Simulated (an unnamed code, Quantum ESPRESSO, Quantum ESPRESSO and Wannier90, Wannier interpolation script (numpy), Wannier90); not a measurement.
**MnO: intrinsic Hall effects**

Wanted: a Wannier model of MnO with spin–orbit coupling, checked against the run, and its Hall response.

Main program and level: Quantum ESPRESSO and Wannier90; PBE, plane waves, spinors with spin–orbit coupling; Wannier interpolation.

This is a report of a sequence of runs, with most program output left out.

## 1. Starting point

Symmetry: Cm, No. 8, monoclinic system. Conventional cell: a = 5.943 Å, b = 3.434 Å, c = 3.440 Å, α = 90.00°, β = 125.23°, γ = 90.00°. Nearest to Mn lie 4 O at 2.10 Å. Nearest to O lie 4 Mn at 2.10 Å. Farther neighbours and most contacts between anions are not listed.

Coordinates:

```cif
data_structure
_symmetry_space_group_name_H-M 'Cm'
_symmetry_Int_Tables_number 8
_cell_length_a 5.9426
_cell_length_b 3.4340
_cell_length_c 3.4404
_cell_angle_alpha 90.000
_cell_angle_beta 125.230
_cell_angle_gamma 90.000
_cell_volume 57.35
loop_
_atom_site_label
_atom_site_type_symbol
_atom_site_symmetry_multiplicity
_atom_site_Wyckoff_symbol
_atom_site_fract_x
_atom_site_fract_y
_atom_site_fract_z
_atom_site_occupancy
Mn1 Mn 2 a 0.00020 0.50000 0.50067 1
O1 O 2 a 0.74980 0.00000 0.24934 1
```

The cell is taken from the Materials Project. The cell comes from a database of computed structures and need not be a phase that has been made.

## 2. SCF on spinors

Anomalous and spin Hall currents need spin–orbit coupling here, so the states are spinors from the start. The run fixes the density and the energy scale for the windows of the Wannier step. With the coupling on, the direction of the moments lowers the symmetry and decides which components may be finite.

Starting order: parallel moments, majority spin along (-0.58, 0.00, 0.82).

Contents of scf.in:

```
&control
  calculation = 'scf', prefix = 'w', outdir = './tmp', pseudo_dir = './pseudo'
/
&system
  ibrav = 0, nat = 2, ntyp = 2
  ecutwfc = 82
  occupations = 'smearing', smearing = 'fd', degauss = 0.003675
  nbnd = 31
  noncolin = .true., lspinorb = .true.
  starting_magnetization(1) = 0.450, angle1(1) = 35.2296, angle2(1) = 180.0000
/
&electrons
  conv_thr = 1e-09, mixing_beta = 0.2, mixing_mode = 'plain', electron_maxstep = 100
/
CELL_PARAMETERS angstrom
 2.97129352 -1.71698138 0.00000000
 2.97129352 1.71698138 0.00000000
 -1.98462875 0.00000000 2.81030925
ATOMIC_SPECIES
 Mn 1.0 Mn.upf
 O 1.0 O.upf
ATOMIC_POSITIONS crystal
 Mn 0.50019900 0.50019900 0.50066500
 O 0.74980250 0.74980250 0.24933600
K_POINTS automatic
 10 10 9 0 0 0
```

Started as:

```console
OMP_NUM_THREADS=1 mpirun -n 2 pw.x -nk 2 -in scf.in > scf.out
```

Wall time 10 min (2 MPI ranks of Arm Neoverse V2, shared host).

Numbers from this step:

```yaml
fermi_energy: 9.341 eV
magnetization: -2.88, 0, 4.08 μB
absolute_magnetization: 5 μB
```

Spin moment in the sphere by atom:

| atom | x (μB) | y (μB) | z (μB) | size |
| --- | --- | --- | --- | --- |
| Mn1 | -2.33 | 0.00 | 3.30 | 4.03 |
| O2 | -0.12 | 0.00 | 0.17 | 0.21 |

The run ends ferromagnetic, in the typed pattern.

## 3. Reference path

A path that lies mostly off the mesh serves as the test of the interpolation.

Contents of bands.in:

```
&control
  calculation = 'bands', prefix = 'w', outdir = './tmp', pseudo_dir = './pseudo', verbosity = 'low'
/
&system
  ibrav = 0, nat = 2, ntyp = 2
  ecutwfc = 82
  occupations = 'smearing', smearing = 'fd', degauss = 0.003675
  nbnd = 31
  noncolin = .true., lspinorb = .true.
  starting_magnetization(1) = 0.450, angle1(1) = 35.2296, angle2(1) = 180.0000
/
&electrons
  conv_thr = 1e-09, mixing_beta = 0.2, mixing_mode = 'plain', electron_maxstep = 100, diago_full_acc = .true.
/
CELL_PARAMETERS angstrom
 2.97129352 -1.71698138 0.00000000
 2.97129352 1.71698138 0.00000000
 -1.98462875 0.00000000 2.81030925
ATOMIC_SPECIES
 Mn 1.0 Mn.upf
 O 1.0 O.upf
ATOMIC_POSITIONS crystal
 Mn 0.50019900 0.50019900 0.50066500
 O 0.74980250 0.74980250 0.24933600
K_POINTS crystal_b
6
 0.00000000 0.00000000 0.00000000 10
 -0.37511184 0.37511184 0.00000000 10
 -0.62488816 -0.37511184 0.00000000 10
 -0.50000000 -0.50000000 0.00000000 10
 0.00000000 0.00000000 0.00000000 10
 -0.50000000 -0.50000000 0.50000000 10
```

Started as:

```console
OMP_NUM_THREADS=1 mpirun -n 2 pw.x -nk 2 -in bands.in > bands.out
```

Wall time 36 s (2 MPI ranks).

## 4. States on the Wannier mesh

This interface needs every point of a uniform mesh, without symmetry, and many empty states for the outer window.

Contents of nscf.in:

```
&control
  calculation = 'nscf', prefix = 'w', outdir = './tmp', pseudo_dir = './pseudo', verbosity = 'low'
/
&system
  ibrav = 0, nat = 2, ntyp = 2
  ecutwfc = 82
  occupations = 'smearing', smearing = 'fd', degauss = 0.003675
  nbnd = 40
  noncolin = .true., lspinorb = .true.
  starting_magnetization(1) = 0.450, angle1(1) = 35.2296, angle2(1) = 180.0000
  nosym = .true., noinv = .true.
/
&electrons
  conv_thr = 1e-09, mixing_beta = 0.2, mixing_mode = 'plain', electron_maxstep = 100, diago_full_acc = .true.
/
CELL_PARAMETERS angstrom
 2.97129352 -1.71698138 0.00000000
 2.97129352 1.71698138 0.00000000
 -1.98462875 0.00000000 2.81030925
ATOMIC_SPECIES
 Mn 1.0 Mn.upf
 O 1.0 O.upf
ATOMIC_POSITIONS crystal
 Mn 0.50019900 0.50019900 0.50066500
 O 0.74980250 0.74980250 0.24933600
K_POINTS crystal
125
 0.0000000000 0.0000000000 0.0000000000 0.00800000
 0.0000000000 0.0000000000 0.2000000000 0.00800000
 0.0000000000 0.0000000000 0.4000000000 0.00800000
 ... (the rest of the uniform mesh)
```

Started as:

```console
OMP_NUM_THREADS=1 mpirun -n 2 pw.x -nk 2 -in nscf.in > nscf.out
```

Elapsed: 1.9 min, on 2 MPI ranks; 3.8 min of CPU time.

## 5. Overlaps, projections and spin matrices

Overlaps between neighbouring points give spreads and the position operator; the spin matrices serve the spin current.

Contents of pw2wan.in:

```
&inputpp
  outdir = './tmp', prefix = 'w', seedname = 'w'
  write_mmn = .true., write_amn = .true., write_spn = .true., spn_formatted = .true.
/
```

Started as:

```console
OMP_NUM_THREADS=1 mpirun -n 2 pw2wannier90.x -in pw2wan.in > pw2wannier90.out
```

It took 45 s on 2 MPI ranks.

## 6. Wannier90

The subspace is chosen for smoothness across the zone with the frozen states kept; with no localisation steps the functions are the projections of the trial orbitals on that subspace.

Contents of w.win:

```
num_wann = 20
num_bands = 32
exclude_bands = 1-8
dis_win_max = 26.76
dis_froz_max = 12.34
dis_num_iter = 100
dis_conv_tol = 1e-7
dis_mix_ratio = 0.8
num_iter = 0
conv_tol = 1e-6
conv_window = 4
num_print_cycles = 50
guiding_centres = true
spinors = true
spn_formatted = true
write_u_matrices = true
begin projections
f=0.500199,0.500199,0.500665:s;d
f=0.749803,0.749803,0.249336:s;p
end projections
begin unit_cell_cart
ang
 2.97129352 -1.71698138 0.00000000
 2.97129352 1.71698138 0.00000000
 -1.98462875 0.00000000 2.81030925
end unit_cell_cart
begin atoms_frac
Mn 0.50019900 0.50019900 0.50066500
O 0.74980250 0.74980250 0.24933600
end atoms_frac
mp_grid = 5 5 5
begin kpoints
 0.0000000000 0.0000000000 0.0000000000
 0.0000000000 0.0000000000 0.2000000000
 0.0000000000 0.0000000000 0.4000000000
 ... (the rest of the uniform mesh)
end kpoints
```

Started as:

```console
OMP_NUM_THREADS=1 mpirun -n 2 wannier90.x w > wannier90.out
```

Wannier90's subspace iteration was stopped at its cap, which is common practice; the check of the interpolation is the first test of the model.

Numbers from this step:

```yaml
gauge_invariant_spread: 14.28 Å²
diagonal_spread: 1.845 Å²
off_diagonal_spread: 5.361 Å²
total_spread: 21.49 Å²
```

## 7. Check of the interpolation

Before any sum the model is held against the path.

Contents of w.win:

```
(the same file with)
geninterp = true
```

Started as:

```console
OMP_NUM_THREADS=1 postw90.x w > geninterp.out
```

Wannier model against the run's bands. The electronic bands at the labelled points (eV, zero at the Fermi level; # counts the bands kept):

| point | #8 | #9 | #10 | #11 | #12 | #13 | #14 | #15 |
| --- | --- | --- | --- | --- | --- | --- | --- | --- |
| Γ | -2.74 | -1.31 | -0.02 | -0.01 | 0.00 | 0.03 | 1.83 | 1.83 |
| halfway | -2.63 | -1.39 | -1.16 | -0.36 | 1.53 | 1.85 | 1.90 | 2.00 |
| C | -2.58 | -2.29 | -1.74 | -1.38 | 0.54 | 1.79 | 1.95 | 2.75 |
| halfway | -2.58 | -2.48 | -0.80 | -0.79 | 1.61 | 1.96 | 1.98 | 2.90 |
| C2 | -2.62 | -2.30 | -1.66 | -1.35 | 0.57 | 1.82 | 2.00 | 2.67 |
| halfway | -2.52 | -2.30 | -1.63 | -1.62 | 0.58 | 1.78 | 2.19 | 2.61 |
| Y2 | -2.46 | -2.03 | -1.76 | -1.75 | 0.61 | 1.83 | 2.28 | 2.55 |
| halfway | -2.60 | -0.99 | -0.80 | -0.78 | 1.11 | 1.17 | 2.06 | 2.79 |
| Γ | -2.74 | -1.31 | -0.02 | -0.01 | 0.00 | 0.03 | 1.83 | 1.83 |
| halfway | -2.74 | -1.44 | -0.34 | -0.32 | 0.92 | 1.74 | 1.76 | 1.83 |
| M2 | -2.57 | -2.48 | -0.81 | -0.78 | 1.67 | 1.94 | 1.98 | 2.88 |

The same for DFT:

| point | #8 | #9 | #10 | #11 | #12 | #13 | #14 | #15 |
| --- | --- | --- | --- | --- | --- | --- | --- | --- |
| Γ | -2.74 | -1.31 | -0.02 | -0.01 | 0.00 | 0.03 | 1.83 | 1.83 |
| C | -2.59 | -2.29 | -1.75 | -1.37 | 0.57 | 1.79 | 1.95 | 2.75 |
| C2 | -2.63 | -2.30 | -1.67 | -1.34 | 0.60 | 1.82 | 1.99 | 2.66 |
| Y2 | -2.46 | -2.04 | -1.76 | -1.76 | 0.53 | 1.85 | 2.28 | 2.54 |
| Γ | -2.74 | -1.31 | -0.02 | -0.01 | 0.00 | 0.03 | 1.83 | 1.83 |
| M2 | -2.56 | -2.48 | -0.81 | -0.78 | 1.64 | 1.95 | 1.98 | 2.91 |

This step gave:

```yaml
miss_along_the_path_near_the_fermi_energy_r_m_s: 0.0521 eV
miss_along_the_path_near_the_fermi_energy_largest: 0.2377 eV
```

## 8. Hall conductivity by postw90

postw90 sums the same curvature point by point at zero temperature, here on a coarse mesh as a check of size and sign.

Contents of w.win:

```
(the same file with)
berry = true
berry_task = ahc
berry_kmesh = 20 20 20
fermi_energy_min = 8.3408
fermi_energy_max = 10.3408
fermi_energy_step = 0.1
```

Started as:

```console
OMP_NUM_THREADS=1 mpirun -n 2 postw90.x w > ahc.out
```

T = 0 K, mesh [20, 20, 20]. The anomalous Hall conductivity by shift of the Fermi energy, zero at the Fermi energy typed for the model:

| shift of the Fermi energy (eV) | yz (S/cm) | xy (S/cm) |
| --- | --- | --- |
| -1.000 | -19 | 45.3 |
| -0.900 | -241 | 350 |
| -0.800 | -28.6 | -18.8 |
| -0.700 | 92.7 | -152 |
| -0.600 | 17.2 | -33.5 |
| -0.500 | -33.8 | 9.6 |
| -0.400 | -50.7 | 114 |
| -0.300 | -66 | 76.5 |
| -0.200 | -5.1 | 15.6 |
| -0.100 | -64.4 | 87.5 |
| 0.000 | -13.2 | -15.2 |
| 0.100 | -5.8 | 8.6 |
| 0.200 | -3.7 | 5.4 |
| 0.300 | -1.8 | 2.6 |
| 0.400 | -1 | 1.4 |
| 0.500 | -0.4 | 0.3 |
| 0.600 | 7.6 | -11.5 |
| 0.700 | 12.7 | -17 |
| 0.800 | 16 | -21 |
| 0.900 | 19.6 | -29.2 |
| 1.000 | 27.6 | -35.2 |

The scan is centred on the Fermi energy typed for the model. At zero temperature and on this coarse mesh it is a rough check.

## 9. Interpolation on dense meshes

Now the model is summed over the zone. Several meshes show the convergence; the finer ones use the symmetry of the state to skip equivalent points.

A script takes Wannier90's subspace and gauge as they are, with no iterations of its own, and reads the exact spin matrices. Pairs of states closer than 0.02 eV are damped in the spin and orbital sums (the key broadening serves the optics alone). Meshes are rounded to multiples of the Wannier mesh, and the results are averaged over the point group, which imposes its zeros and equalities. Vectors are given as (σ_yz, σ_zx, σ_xy). The axis is that of the majority spin, which the programs print as a positive magnetization (up less down electrons); the magnetic moment of electrons points against their spin, so papers that count along it give the other sign.

Contents of berry.in:

```
seed = w
model = wannier90
reduce_mesh = true
fermi_energy = 9.34078
temperature = 200
threads = 2
electrons = 13
moments = -2.327 -0.000 3.295  -0.121 0.000 0.171
meshes = 15 15 15  35 35 35  55 55 55
outer_window = -10.03 26.76
frozen_window = -10.03 12.34
broadening = 0.05
plane = -0.0 -0.5 -0.5  0 1 0  0 0 1
plane_points = 61
node_window = 0.2
node_mesh = 14
```

Started as:

```console
python berry.py berry.in
```

It took 44 s on 2 threads; peak memory 0.22 GiB.

The model misses the run's bands near the Fermi energy by more than 50 meV r.m.s. or 400 meV, so its sums are not taken as properties.

This step gave:

```
least singular value of the projections            : 0.1570
miss along the path near the Fermi energy, r.m.s.  : 0.0521 eV
miss along the path near the Fermi energy, largest : 0.2377 eV
```

## 10. Spin Hall conductivity by postw90

postw90 gives one component by its own formula, as a check of size and sign.

Contents of w.win:

```
(the same file with)
berry = true
berry_task = shc
shc_method = qiao
berry_kmesh = 25 25 25
shc_alpha = 1
shc_beta = 2
shc_gamma = 3
kubo_adpt_smr = false
kubo_smr_fixed_en_width = 0.1
fermi_energy_min = 8.3408
fermi_energy_max = 10.3408
fermi_energy_step = 0.1
```

Started as:

```console
OMP_NUM_THREADS=1 mpirun -n 2 postw90.x w > shc.out
```

The component asked for, z:xy, has its spin off the axis of the moments.

T = 0 K, mesh [25, 25, 25]. Spin Hall conductivity, z:xy against shift of the Fermi energy, zero at the Fermi energy typed for the model:

| shift of the Fermi energy (eV) | spin Hall conductivity, z:xy ((hbar/e) S/cm) |
| --- | --- |
| -1.000 | 6.3 |
| -0.900 | 0.2 |
| -0.800 | 9.6 |
| -0.700 | 15.5 |
| -0.600 | 12 |
| -0.500 | 10.4 |
| -0.400 | 8.5 |
| -0.300 | 4.8 |
| -0.200 | 0.3 |
| -0.100 | -5.6 |
| 0.000 | -7 |
| 0.100 | -3.3 |
| 0.200 | -2.2 |
| 0.300 | -1.5 |
| 0.400 | -1.2 |
| 0.500 | -0.7 |
| 0.600 | -4.4 |
| 0.700 | -6.3 |
| 0.800 | -8.4 |
| 0.900 | -10.5 |
| 1.000 | -14.5 |

The scan is centred on the Fermi energy typed for the model. At zero temperature and on this coarse mesh it is a rough check.

## 11. Outcome

* Hall conductivities: none obtained

What this shows: No Hall value is taken from this chain: the model missed its limits, as told above.

[Logs and program files are shortened in this print: banners, set-up blocks, solver, clock and traceback lines can be left out without a mark of their own.]

[Logs are printed without paths, hosts, clocks, repeated set-up lines and the standing remarks that a program may print on its own settings, such as how far it seeks lower states.]

[Hosts, paths, dates, database ids (printed as entryN), source tags and the programs' standing remarks are cut or masked in the printed files.]

[Where a cell is said to come from a database of computed structures, the database is the Materials Project.]

[Lattice constants of own cells that a recipe calls measured were typed without a cited source.]

[This study's Quantum ESPRESSO runs used version 7.5.]
